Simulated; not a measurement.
# Optical response of a layer of SnS

Aim: how much light one layer of SnS absorbs, and at which energies.

Program: an electronic-structure code. Level of theory: DFT, PBE, plane-wave PAW, default files, scalar-relativistic, independent-particle optical response without local fields. Results are calculated unless marked as measured.

Report form: the programs' logs are mostly left out.

### Step 1. Starting point

The cell holds 4 atoms: 2 Sn and 2 S. Its edges and angles: a = 4.334 Å, b = 3.987 Å, c = 29.651 Å, α = 90.0°, β = 90.0°, γ = 90.0°. It derives from SnS. One layer cut from layered SnS. Vacuum lies along c. The height across the vacuum is the one that the program set for its solve, not the one typed.

### Step 2. Relaxation

Spectra hang on bond lengths, so the cell is first brought to its minimum.

This step: DFT, PBE, plane-wave PAW, default files, scalar-relativistic, relaxation.

input.yaml reads:

```yaml
crystal:
  lattice:
    - [4.334, 0.0, 0.0]
    - [0.0, 3.987, 0.0]
    - [0.0, 0.0, 18.92544]
  atoms:
    - { symbol: Sn, position: [0.0, 0.0, 0.57728856] }
    - { symbol: Sn, position: [0.5, 0.5, 0.42271144] }
    - { symbol: S, position: [0.0991, 0.0, 0.44034696] }
    - { symbol: S, position: [0.5991, 0.5, 0.55965304] }
  periodic: [true, true, false]
kpoints:
  mp_grid: { grid: [6, 7, 1] }
scf:
  occupations: { method: fermi_dirac, width: 0.05 }
hamiltonian:
  xc: pbe
  pseudopotentials: { kind: paw }
output:
  forces: true
  stress: true
relax:
  f_tol: 0.02
  max_steps: 50
  cell: {}
```

On the command line:

```
$ dft run input.yaml --threads 4 --pin off --max-ram 8192MiB --backend cpu --events-out ev --progress --plain --runs-dir out
```

Wall time 26 s (4 threads of Arm Neoverse V2, shared host); peak memory 0.76 GiB; 95 s of CPU time.

With the open boundary the program solves in a cell lengthened to 29.7 Å along the normal; volumes below are of that cell.

Relaxation path:

```csv
step,energy less that of the first step (eV),largest force component (eV/Å),volume (Å³)
1,0.0000,0.1913,512.36
2,-0.0188,0.0851,521.30
3,-0.0218,0.0307,523.67
4,-0.0225,0.0084,524.89
5,-0.0229,0.0053,524.86
6,-0.0236,0.0005,522.47
7*,-0.0240,0.0006,522.47
```

Relaxation steps marked * repeat the geometry before them on a plane-wave basis chosen anew for their cell, so energy and pressure can jump there.

The run keeps the 4 symmetry operations that it works with, so distortions that break them were not tested.

```csv
cell as run,before,after,change
a (Å),4.334,4.333,-0.0 %
b (Å),3.987,4.066,+2.0 %
```

The atoms that moved most (Å, along periodic axes as changes of fractional coordinates times the final cell, across vacuum about the mean position):

```csv
atom,dx,dy,dz,length
Sn2,0.034,0.000,0.035,0.049
Sn1,0.034,0.000,-0.035,0.049
S4,-0.034,0.000,0.011,0.036
S3,-0.034,0.000,-0.011,0.036
```

The relaxation ends with a largest force component of 5.7e-4 eV/Å.

### Step 3. Ground state and bands

First the ground state: is it a metal or has it a gap?

This step: DFT, PBE, plane-wave PAW, default files, scalar-relativistic, ground state.

The cell differs from the one that the last finished run ended in (c 29.651 → 17.860 Å).

input.yaml reads:

```yaml
crystal:
  lattice:
    - [4.333209989, 0.0, 0.0]
    - [0.0, 4.0664074437, 0.0]
    - [0.0, 0.0, 17.86]
  atoms:
    - { symbol: Sn, position: [0.0078833684, 0.0, 0.5799282411] }
    - { symbol: Sn, position: [0.5078833684, 0.5, 0.4200717589] }
    - { symbol: S, position: [0.0912166316, 0.0, 0.4361547751] }
    - { symbol: S, position: [0.5912166316, 0.5, 0.5638452249] }
kpoints:
  mp_grid: { grid: [6, 7, 1] }
  band_path:
    path:
      - [0.0, 0.0, 0.0]
      - [-0.5, 0.0, 0.0]
      - [-0.5, -0.5, 0.0]
      - [0.0, -0.5, 0.0]
      - [0.0, 0.0, 0.0]
      - [-0.5, -0.5, 0.0]
    npoints: 12
scf:
  occupations: { method: fermi_dirac, width: 0.05 }
  n_extra_bands: 8
hamiltonian:
  xc: pbe
  pseudopotentials: { kind: paw }
output:
  forces: true
  stress: true
  populations: true
  write_bands: true
```

Wall time 7.8 s (4 threads); peak memory 0.71 GiB; 29 s of CPU time.

Numbers from this step:

* free energy: -13854.1982 eV
* Fermi energy: -0.07696 eV
* gap by band count: 1.621 eV
* electrons: 40
* symmetry operations: 4
* gap on the path: 1.498 eV
* least direct gap on the path: 1.659 eV

There is a gap, 1.50 eV on the path, so no carriers' term is needed.

Electronic bands along the path, in eV, zero at the Fermi level; v1 is the highest filled band, c1 the lowest empty one:

```csv
point,v4,v3,v2,v1,c1,c2,c3,c4
Γ,-3.64,-2.38,-2.37,-0.85,1.03,2.69,3.09,3.38
halfway,-3.06,-2.28,-1.27,-1.25,1.55,1.68,2.70,2.80
X,-2.53,-2.53,-1.00,-1.00,1.26,1.26,2.42,2.42
halfway,-2.93,-2.93,-1.80,-1.80,2.14,2.14,3.27,3.27
S,-3.88,-3.88,-2.13,-2.13,2.93,2.93,3.79,3.79
halfway,-3.04,-3.04,-1.91,-1.91,1.97,1.97,3.15,3.15
Y,-2.54,-2.54,-1.23,-1.23,1.08,1.08,2.11,2.11
halfway,-3.18,-2.32,-1.49,-1.18,1.52,1.66,2.60,2.92
Γ,-3.64,-2.38,-2.37,-0.85,1.03,2.69,3.09,3.38
halfway,-3.18,-2.29,-1.80,-1.02,1.42,2.23,2.28,3.45
S,-3.88,-3.88,-2.13,-2.13,2.93,2.93,3.79,3.79
```

### Step 4. Spectrum

With the density converged, the vertical transitions are summed over the zone.

This step: DFT, PBE, plane-wave PAW, default files, scalar-relativistic, independent-particle optical response without local fields.

input.yaml, the sections that differ from step 3:

```yaml
kpoints:
  mp_grid: { grid: [6, 7, 1] }
scf:
  occupations: { method: fixed }
output:
  optics:
    e_range: [0, 15]
    de: 0.05
    sigma: 0.15
    nscf_kmesh: { grid: [12, 12, 1] }
    bands: { spectra_wanted_up_to: 15 }
# crystal, hamiltonian: as in step 3
```

Elapsed: 84 s, on 4 threads; peak memory 1.7 GiB.

Numbers from this step:

```
static polarisability along x                         : 6.050 Å
onset (0.5 % absorbance, or the direct gap if higher) : 1.659 eV
strongest absorbance peak                             : 3.268 eV
peak absorbance                                       : 20.77 %
least direct gap on the mesh                          : 1.659 eV
bands summed                                          : 88
spectra valid up to                                   : 20.35 eV
program's estimate of the k-sum error in Im epsilon   : 0.05 %
electrons in the f-sum                                : 22.62
```

The absorbance of the free sheet has structure finer than the step of the table below, so its rows give means over 0.5 eV, whole bins alone (the curve runs from 0 to 15 eV). Peaks (eV: height): E ∥ x 2.50: 19.0, 3.25: 20.7, 6.80: 10.9, 8.30: 9.06; E ∥ y 2.50: 19.5, 3.30: 20.0, 6.75: 11.1, 8.20: 9.37.

Table of absorbance of the free sheet by photon energy; means over each step:

```csv
photon energy (eV),E ∥ x (%),E ∥ y (%)
1.0,3.8e-5,0
1.5,1.02,0.200
2.0,4.73,4.65
2.5,14.9,15.5
3.0,13.6,14.2
3.5,17.8,17.7
4.0,13.7,14.5
4.5,11.0,12.2
5.0,10.3,10.6
5.5,8.45,8.82
6.0,7.50,8.75
6.5,9.24,10.5
7.0,8.48,8.00
7.5,5.50,4.67
8.0,6.04,7.24
8.5,7.38,7.58
9.0,6.80,6.64
9.5,7.06,5.89
10.0,6.03,4.54
10.5,5.55,4.28
11.0,4.66,4.05
11.5,4.35,3.57
12.0,2.86,3.03
12.5,2.74,2.80
13.0,2.47,2.30
13.5,2.40,2.27
14.0,2.04,2.00
14.5,1.77,1.88
```

The Im polarisability per area has structure finer than the step of the table below, so its rows give means over 0.5 eV, whole bins alone (the curve runs from 0 to 15 eV). Peaks (eV: height): E ∥ x 2.50: 15.0, 3.25: 12.9; E ∥ y 2.50: 15.5, 3.25: 12.2.

Table of Im polarisability per area by photon energy; means over each step:

```csv
photon energy (eV),E ∥ x (Å),E ∥ y (Å)
1.0,4.8e-5,0
1.5,1.00,0.187
2.0,3.89,3.79
2.5,11.2,11.8
3.0,8.36,8.73
3.5,9.95,9.81
4.0,6.38,6.79
4.5,4.35,4.88
5.0,3.62,3.74
5.5,2.65,2.78
6.0,2.13,2.51
6.5,2.47,2.85
7.0,2.11,1.99
7.5,1.22,1.03
8.0,1.26,1.54
8.5,1.48,1.53
9.0,1.27,1.24
9.5,1.26,1.04
10.0,1.01,0.749
10.5,0.881,0.670
11.0,0.700,0.603
11.5,0.622,0.506
12.0,0.387,0.409
12.5,0.354,0.363
13.0,0.306,0.285
13.5,0.287,0.270
14.0,0.234,0.229
14.5,0.195,0.208
```

Re polarisability per area against photon energy:

```csv
photon energy (eV),E ∥ x (Å),E ∥ y (Å)
0.0,6.05,6.06
0.5,6.23,6.23
1.0,6.92,6.85
1.5,9.46,8.56
2.0,9.57,11.2
2.5,6.58,7.50
3.0,6.01,5.43
3.5,-1.20,-1.08
4.0,-3.35,-2.70
4.5,-1.56,-1.80
5.0,-2.17,-2.12
5.5,-1.84,-1.92
6.0,-1.31,-1.15
6.5,-0.813,-1.54
7.0,-2.27,-2.56
7.5,-1.39,-1.37
8.0,-0.529,-0.539
8.5,-1.38,-1.49
9.0,-0.961,-1.21
9.5,-1.20,-1.41
10.0,-1.06,-1.16
10.5,-1.08,-1.05
11.0,-1.04,-0.971
11.5,-1.05,-0.956
12.0,-0.972,-0.872
12.5,-0.796,-0.790
13.0,-0.734,-0.743
13.5,-0.688,-0.646
14.0,-0.637,-0.613
14.5,-0.560,-0.555
15.0,-0.512,-0.507
```

### Step 5. Static response with local fields

Perturbation theory gives the static response with local fields and the functional's kernel, and it needs no empty bands.

This step: DFT, PBE, plane-wave PAW, default files, scalar-relativistic, static field response by perturbation theory with local fields.

input.yaml, the sections that differ from step 4:

```yaml
crystal:
  lattice:
    - [4.333209989, 0.0, 0.0]
    - [0.0, 4.0664074437, 0.0]
    - [0.0, 0.0, 17.86]
  atoms:
    - { symbol: Sn, position: [0.0078833684, 0.0, 0.5799282411] }
    - { symbol: Sn, position: [0.5078833684, 0.5, 0.4200717589] }
    - { symbol: S, position: [0.0912166316, 0.0, 0.4361547751] }
    - { symbol: S, position: [0.5912166316, 0.5, 0.5638452249] }
  periodic: [true, true, false]
dielectric: {}
# kpoints, scf, hamiltonian: as in step 4
# output: removed
```

The job ended after 89 s (4 threads; peak memory 2 GiB).

Read-outs, printed or worked out from the files:

| Property | Result |
| --- | --- |
| static polarisability along x | 5.580 Å |

Polarisability per area with local fields (Å):

```
5.58 0.00 0.00
0.00 5.69 0.00
0.00 0.00 0.43
```

Diagonal elements. Born, by row:

```csv
atom,Z*xx (e),Z*yy (e),Z*zz (e)
Sn1,3.465,3.877,0.282
Sn2,3.465,3.877,0.282
S3,-3.465,-3.877,-0.282
S4,-3.465,-3.877,-0.282
```

The principal values of the polarisability per area with local fields are 0.43, 5.58 and 5.69 Å.

### Step 6. Summary of results

```yaml
gap_on_the_path: 1.50 eV
least_direct_gap_on_the_path: 1.66 eV
static_polarisability_along_x: 6.05 Å
onset_0p5_absorbance_or_the_direct_gap_if_higher: 1.66 eV
strongest_absorbance_peak: 3.27 eV
peak_absorbance: 20.8 %
static_polarisability_along_x_static_response_with_local_fields: 5.58 Å
```

At this level (PBE, independent particles) the SnS sheet has a static in-plane polarisability of 6.05 Å (5.58 Å with local fields) and absorbs 7.5 % of green light at normal incidence (E ∥ x). The gap is indirect (1.50 eV), so absorption without phonons can begin only at the direct gap of 1.66 eV. Lines 0.15 eV wide carry a tail of absorption under the direct gap, past the threshold already at 1.51 eV. In the base run the highest peak of the absorbance is 20.8 % of normally incident light, at 3.27 eV (E ∥ x, up to 15 eV). With local fields and the functional's kernel the static response is 5.58 against 6.05 for independent particles (-8 %). In the base spectrum excitons and phonon-assisted transitions are missing, and so are local fields; PBE gaps are as a rule too small, which pulls the onset down and the polarisability up. In the base run ε includes the program's bounded estimate of what the bands above those summed add. Spin-orbit coupling is left out although heavy atoms are present. In the base run the cell is 17.9 Å high, and the in-plane polarisability is (ε − 1) times that height over 4π; a run in another cell uses its own height.

[Logs are printed without paths, hosts, clocks, repeated set-up lines and the standing remarks that a program may print on its own settings, such as how far it seeks lower states.]

[Hosts, paths, dates, database ids (printed as entryN), source tags and the programs' standing remarks are cut or masked in the printed files.]
